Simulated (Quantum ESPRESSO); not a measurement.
# Calculated records

**ZnS (F-43m): modes at Γ and the response to a field**

Symmetry: F-43m, No. 216, cubic system. Conventional cell: a = 5.294 Å, b = 5.294 Å, c = 5.294 Å, α = 90.00°, β = 90.00°, γ = 90.00°. Zn has 4 S at 2.29 Å nearest. Nearest to S lie 4 Zn at 2.29 Å. Farther neighbours and most contacts between anions are not listed.

```
CELL_PARAMETERS angstrom
-2.64706 0.00000 2.64706
0.00000 2.64706 2.64706
-2.64706 2.64706 0.00000
ATOMIC_POSITIONS crystal
Zn 0.25000 0.25000 0.25000
S 0.00000 0.00000 0.00000
```

```
method                                                                 : DFT LDA, scalar-relativistic, plane waves, JTH PAW pseudopotentials
program                                                                : Quantum ESPRESSO 7.5
settings of one run                                                    : cutoff 60 Ry, 8×8×8 k-mesh, fixed occupations, response threshold 1.00e-18, field response on, q point (0, 0, 0)
notes                                                                  : The database entry behind the starting cell differs from later determinations by our own check (about 0.1 % short). These are harmonic frequencies at zero temperature: anharmonic shifts and linewidths and thermal expansion are left out.
space group after relaxation                                           : F-43m
volume per atom                                                        : 18.5 Å³
gap on the k-mesh                                                      : 2.12 eV
highest optical zone-centre mode (no LO-TO term)                       : 291.2 cm⁻¹
highest mode moved by the LO-TO term                                   : 347.5 cm⁻¹
mean high-frequency dielectric constant                                : 6.31
largest Born charge in size (third of the trace)                       : 1.93 e
mean static dielectric constant                                        : 8.99
imaginary optical modes at the zone centre (no q mesh in this session) : none
```

At the LDA level the optical modes of ZnS (F-43m) at the zone centre (no LO-TO term) lie at 291 cm⁻¹. Along the directions run, the highest mode that the macroscopic field moves lies at 347 cm⁻¹.

Measured cost of this study's runs, whether or not they are used above (LDA, ZnS, 2 atoms), on shared hosts:

| program | run | k-mesh | cutoff | hardware | runs | wall time |
| --- | --- | --- | --- | --- | --- | --- |
| Quantum ESPRESSO's pw.x | SCF | 6×6×6 | 60 Ry | 4 MPI ranks of Intel Xeon Platinum 8375C at 2.90GHz (Ice Lake) | 1 | 4.4 s |
| Quantum ESPRESSO's pw.x | cell relaxation | 8×8×8 | 72 Ry | 4 MPI ranks of Intel Xeon Platinum 8375C at 2.90GHz (Ice Lake) | 1 | 69 s |
| Quantum ESPRESSO's pw.x | SCF | 8×8×8 | 60 Ry | 4 MPI ranks of Intel Xeon Platinum 8375C at 2.90GHz (Ice Lake) | 1 | 6.6 s |
| Quantum ESPRESSO's ph.x | phonons by linear response | 8×8×8 | 60 Ry | 4 MPI ranks of Intel Xeon Platinum 8375C at 2.90GHz (Ice Lake) | 1 | 75 s |
| Quantum ESPRESSO's dynmat.x | zone-centre modes, IR and Raman | 8×8×8 | 60 Ry | 1 thread of Intel Xeon Platinum 8375C at 2.90GHz (Ice Lake) | 2 | 0.58 s each |

Each time is that of one step. Some steps read the files of earlier runs, which need not all be listed here.

[Host names and launcher messages were left out of these logs when they were recorded.]

[Logs are printed without paths, hosts, clocks, repeated set-up lines and the standing remarks that a program may print on its own settings, such as how far it seeks lower states.]

[Hosts, paths, dates, database ids (printed as entryN), source tags and the programs' standing remarks are cut or masked in the printed files.]
